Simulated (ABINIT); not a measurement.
# Beyond one shot: MgF2 (Sellaite), part 3 of 3

Wanted: G0W0 and self-consistent gaps of MgF2 (Sellaite), with the cost of the cycles.

ABINIT 10.8.3; PBE and many-body steps on it, plane waves. Known limits of the many-body steps: not at the basis limit; coarse k mesh.

So far. Step 10 (evGW, cycle 1): Against G0W0 in ABINIT (4×4×4 mesh, 67 bands, screening to 106.1 eV, Godby-Needs plasmon pole), the gap moves by +1.401 eV. Step 13 (evGW, cycle 2): Against the cycle before, the gap moves by +0.093 eV.

**14. Screening, 4×4×4 mesh, 67 bands, screening to 106.1 eV**

This step: RPA screening on PBE, plane waves, norm-conserving pseudopotentials.

File run.abi:

```
acell 3*1.0 Angstrom
rprim 
  4.625000000000 0.000000000000 0.000000000000
  0.000000000000 4.625000000000 0.000000000000
  0.000000000000 0.000000000000 3.052000000000
ntypat 2
znucl 12 9
natom 6
typat 1 1 2 2 2 2
xred 
  0.000000000000 0.000000000000 0.000000000000
  0.500000000000 0.500000000000 0.500000000000
  0.303000000000 0.303000000000 0.000000000000
  0.197000000000 0.803000000000 0.500000000000
  0.697000000000 0.697000000000 0.000000000000
  0.803000000000 0.197000000000 0.500000000000
pp_dirpath "pseudos"
pseudos "Mg.upf, F.upf"
ecut 38
ngkpt 4 4 4
nshiftk 1
shiftk 0 0 0
kptopt 1
chksymbreak 0
istwfk *1
occopt 1
irdwfk 1
optdriver 3
nband 67
ecuteps 3.9
inclvkb 2
awtr 1
symchi 1
gwcalctyp 10
mbpt_sciss 6.224 eV
nqptdm 1
qptdm 
  0 0 0
indata_prefix "in"
outdata_prefix "out"
tmpdata_prefix "tmp"
```

The run is started by

```sh
> OMP_NUM_THREADS=1 mpirun -n 4 abinit run.abi > log
```

Numbers of over 12 decimals in the logs are rounded to 6 here.

What it wrote:

```text
.Version 10.8.3 of ABINIT. v10.8.2 released Aug 2026.

 Symmetries : space group P4_2/m n m (#136); Bravais tP (primitive tetrag.)
[... echo of the input left out ...]
== DATASET  1 ==================================================================
-   mpi_nproc: 4, omp_nthreads: 1 (-1 if OMP is not activated)

--- !DatasetInfo
iteration_state: {dtset: 1, }
dimensions: {natom: 6, nkpt: 18, mband: 67, nsppol: 1, nspinor: 1, nspden: 1, mpw: 4960, }
cutoff_energies: {ecut:  38.0, pawecutdg:  -1.0, }
[...]
[... chi0 elements left out ...]
 For q-point:  0.000010 0.000020 0.000030
  dielectric constant =   1.6808
  dielectric constant without local fields =   1.7268

  Average fulfillment of the sum rule on Im[epsilon] for q-point    1 :     33.63  [%]
[... wings left out ...]
== END DATASET(S) ==============================================================
================================================================================

 -outvars: echo values of variables after computation  --------
           etotal      0.0000000000E+00
            nband          67
             nkpt          18
          spgroup         136
 [... the other variables as echoed above ...]

 Calculation completed.
```

The job ended after 14 s (4 MPI ranks of AMD EPYC 9R45, shared host; peak memory 1.4 GiB; 57 s of CPU time).

Numbers from this step:

```
ε∞ with local fields, on this mesh, along the program's q direction : 1.681
the same without local fields                                       : 1.727
plasma frequency                                                    : 31.84 eV
plane waves in the screening matrix                                 : 161
```

This screening uses the functional's bands under a rigid shift, the mean opening of the cycle before.

**15. Screening, 4×4×4 mesh, 67 bands, screening to 106.1 eV**

This step: RPA screening on PBE from quasiparticle energies, plane waves, norm-conserving pseudopotentials.

run.abi, as its differences from that of step 14:

```diff
@@ -33,7 +33,23 @@
 symchi 1
+irdqps 1
 gwcalctyp 10
-mbpt_sciss 6.224 eV
-nqptdm 1
+nqptdm 17
 qptdm 
-  0 0 0
+  0.2500000000 0.0000000000 0.0000000000
+  0.5000000000 0.0000000000 0.0000000000
+  0.2500000000 0.2500000000 0.0000000000
+  0.5000000000 0.2500000000 0.0000000000
+  0.5000000000 0.5000000000 0.0000000000
+  0.0000000000 0.0000000000 0.2500000000
+  0.2500000000 0.0000000000 0.2500000000
+  0.5000000000 0.0000000000 0.2500000000
+  0.2500000000 0.2500000000 0.2500000000
+  0.5000000000 0.2500000000 0.2500000000
+  0.5000000000 0.5000000000 0.2500000000
+  0.0000000000 0.0000000000 0.5000000000
+  0.2500000000 0.0000000000 0.5000000000
+  0.5000000000 0.0000000000 0.5000000000
+  0.2500000000 0.2500000000 0.5000000000
+  0.5000000000 0.2500000000 0.5000000000
+  0.5000000000 0.5000000000 0.5000000000
 indata_prefix "in"
```

File mrgscr.stdin:

```
2
merged
q0_SCR
out_SCR
1
```

The run is started by

```sh
> OMP_NUM_THREADS=1 mpirun -n 4 abinit run.abi > log; mrgscr < mrgscr.stdin
```

What it wrote:

```text
.Version 10.8.3 of ABINIT. v10.8.2 released Aug 2026.

 Symmetries : space group P4_2/m n m (#136); Bravais tP (primitive tetrag.)
[... echo of the input left out ...]
== DATASET  1 ==================================================================
-   mpi_nproc: 4, omp_nthreads: 1 (-1 if OMP is not activated)

--- !DatasetInfo
iteration_state: {dtset: 1, }
dimensions: {natom: 6, nkpt: 18, mband: 67, nsppol: 1, nspinor: 1, nspden: 1, mpw: 4960, }
cutoff_energies: {ecut:  38.0, pawecutdg:  -1.0, }
[...]
q-point number  1        q = ( 0.250000, 0.000000, 0.000000) [r.l.u.]
--------------------------------------------------------------------------------
[... chi0 elements left out ...]
  Average fulfillment of the sum rule on Im[epsilon] for q-point    2 :     46.17  [%]

--------------------------------------------------------------------------------
  q-point number  2        q = ( 0.500000, 0.000000, 0.000000) [r.l.u.]
--------------------------------------------------------------------------------
[... chi0 elements left out ...]
  Average fulfillment of the sum rule on Im[epsilon] for q-point    3 :     40.76  [%]

 [... 15 further q-points ...]
```

Run time: 2.5 min. Hardware: 4 MPI ranks; peak memory 1.4 GiB.

This step gave:

- plasma frequency: 31.84 eV
- plane waves in the screening matrix: 161

This screening reads the quasiparticle levels of the cycle before.

**16. evGW, cycle 3**

This step: evGW on PBE, plane waves, norm-conserving pseudopotentials.

run.abi, as its differences from that of step 15:

```diff
@@ -27,12 +27,10 @@
 irdwfk 1
-optdriver 3
+optdriver 4
 nband 67
-ecuteps 3.9
-inclvkb 2
-awtr 1
-symchi 1
-irdqps 1
 gwcalctyp 10
-nqptdm 17
-qptdm 
+ecutsigx 38
+symsigma 1
+nkptgw 18
+kptgw 
+  0.0000000000 0.0000000000 0.0000000000
   0.2500000000 0.0000000000 0.0000000000
@@ -54,2 +52,25 @@
   0.5000000000 0.5000000000 0.5000000000
+bdgw 
+  13 30
+  13 30
+  13 30
+  13 30
+  13 30
+  13 30
+  13 30
+  13 30
+  13 30
+  13 30
+  13 30
+  13 30
+  13 30
+  13 30
+  13 30
+  13 30
+  13 30
+  13 30
+ecuteps 3.9
+irdscr 1
+ppmodel 1
+irdqps 1
 indata_prefix "in"
```

The run is started by

```sh
> OMP_NUM_THREADS=1 mpirun -n 4 abinit run.abi > log
```

What it wrote:

```text
.Version 10.8.3 of ABINIT. v10.8.2 released Aug 2026.

 Symmetries : space group P4_2/m n m (#136); Bravais tP (primitive tetrag.)
[... echo of the input left out ...]
== DATASET  1 ==================================================================
-   mpi_nproc: 4, omp_nthreads: 1 (-1 if OMP is not activated)

--- !DatasetInfo
iteration_state: {dtset: 1, }
dimensions: {natom: 6, nkpt: 18, mband: 67, nsppol: 1, nspinor: 1, nspden: 1, mpw: 4960, }
cutoff_energies: {ecut:  38.0, pawecutdg:  -1.0, }
[...]
.  kptgw no:  3; Maximum DeltaE = (  -0.005   0.000) for band index:  2
[...]
.  kptgw no: 17; Maximum DeltaE = (  -0.006   0.000) for band index:  3
.  kptgw no: 18; Maximum DeltaE = (  -0.005  -0.000) for band index:  2

== END DATASET(S) ==============================================================
================================================================================

 -outvars: echo values of variables after computation  --------
           etotal      0.0000000000E+00
            nband          67
             nkpt          18
          spgroup         136
 [... the other variables as echoed above ...]

 Calculation completed.
```

Wall time 5.3 min (4 MPI ranks); peak memory 2.9 GiB.

This step gave:

```
quasiparticle gap on the mesh                         : 12.78 eV
gap of the density functional on the mesh             : 7.152 eV
k of the valence top                                  : 0, 0, 0
k of the conduction bottom                            : 0, 0, 0
least direct quasiparticle gap on the computed points : 12.78 eV
```

Against the cycle before, the gap moves by +0.009 eV.

**17. Side by side**

Times are wall times on 4 MPI ranks of AMD EPYC 9R45, shared host, good to a factor of about two. A run's time includes the screening step that it read.

| run | mesh | bands | screening cutoff (eV) | DFT gap (eV) | gap on the mesh (eV) | direct (eV) | ε∞ used | time |
| --- | --- | --- | --- | --- | --- | --- | --- | --- |
| G0W0 | 4×4×4 | 67 | 106.1 | 7.152 | 11.273 | 11.273 | 1.93 | 3.1 min |
| evGW0, cycle 1 | 4×4×4 | 67 | 106.1 | 7.152 | 11.931 | 11.931 | 1.93 | 8.7 min |
| evGW0, cycle 2 | 4×4×4 | 67 | 106.1 | 7.152 | 11.868 | 11.868 | 1.93 | 8.3 min |
| evGW0, cycle 3 | 4×4×4 | 67 | 106.1 | 7.152 | 11.861 | 11.861 | 1.93 | 8.5 min |
| evGW, cycle 1 | 4×4×4 | 67 | 106.1 | 7.152 | 12.674 | 12.674 | 1.71 | 8.4 min |
| evGW, cycle 2 | 4×4×4 | 67 | 106.1 | 7.152 | 12.767 | 12.767 | 1.68 | 8.1 min |
| evGW, cycle 3 | 4×4×4 | 67 | 106.1 | 7.152 | 12.776 | 12.776 | 1.68 | 8 min |

**18. What came out**

```yaml
g0w0: 11.273 eV
evgw0_cycle_1: 11.931 eV
evgw0_cycle_2: 11.868 eV
evgw0_cycle_3: 11.861 eV
evgw_cycle_1: 12.674 eV
evgw_cycle_2: 12.767 eV
evgw_cycle_3: 12.776 eV
known_limits: not at the basis limit; coarse k mesh
```

**Reading.** Only the bands that the input lists are updated; the others, empty or deep, keep the functional's energies or take a rigid shift. The evGW loop starts from the last levels of evGW0, so its cycles and time come on top of those. evGW0 ends at 11.86 eV, +0.59 eV from G0W0, after 3 cycles that took 17 min beside the first screening; the last moved the gap by 0.007 eV. evGW ends at 12.78 eV, +1.50 eV from G0W0, after 3 cycles that took 25 min beside the first screening; the last moved the gap by 0.009 eV. The first cycle of evGW0 takes the full correction, without the factor Z, so it overshoots the one-shot value. Bands and cutoff are finite, so the gap is not at the basis limit. The miss can reach some tenths of an eV and take either sign; the mesh is an error of its own. The 4×4×4 mesh is coarse for this cell, which bears on the long-range parts of exchange and screening. In the updated screening the q = 0 part is built from Kohn-Sham bands under a rigid shift, the other q from the quasiparticle levels.

[Paths, hosts, dates, memory and timing lines, banners, echoed tables and standing remarks are left out of the program output.]

[Logs are printed without paths, hosts, clocks, repeated set-up lines and the standing remarks that a program may print on its own settings, such as how far it seeks lower states.]

[Runs of the session that timed out or met a known fault of the program may be left out.]

[Hosts, paths, dates, database ids (printed as entryN), source tags and the programs' standing remarks are cut or masked in the printed files.]

[G0W0 gaps are taken among the corrected bands and points alone; a level outside them can change the order at an edge.]

[Where the unnamed code stands beside ABINIT at settings called matched, ABINIT's density can come from a denser mesh and the files from another edition; pairs whose starting gaps differed by over 0.03 eV were left out, so agreement reads better than it is.]
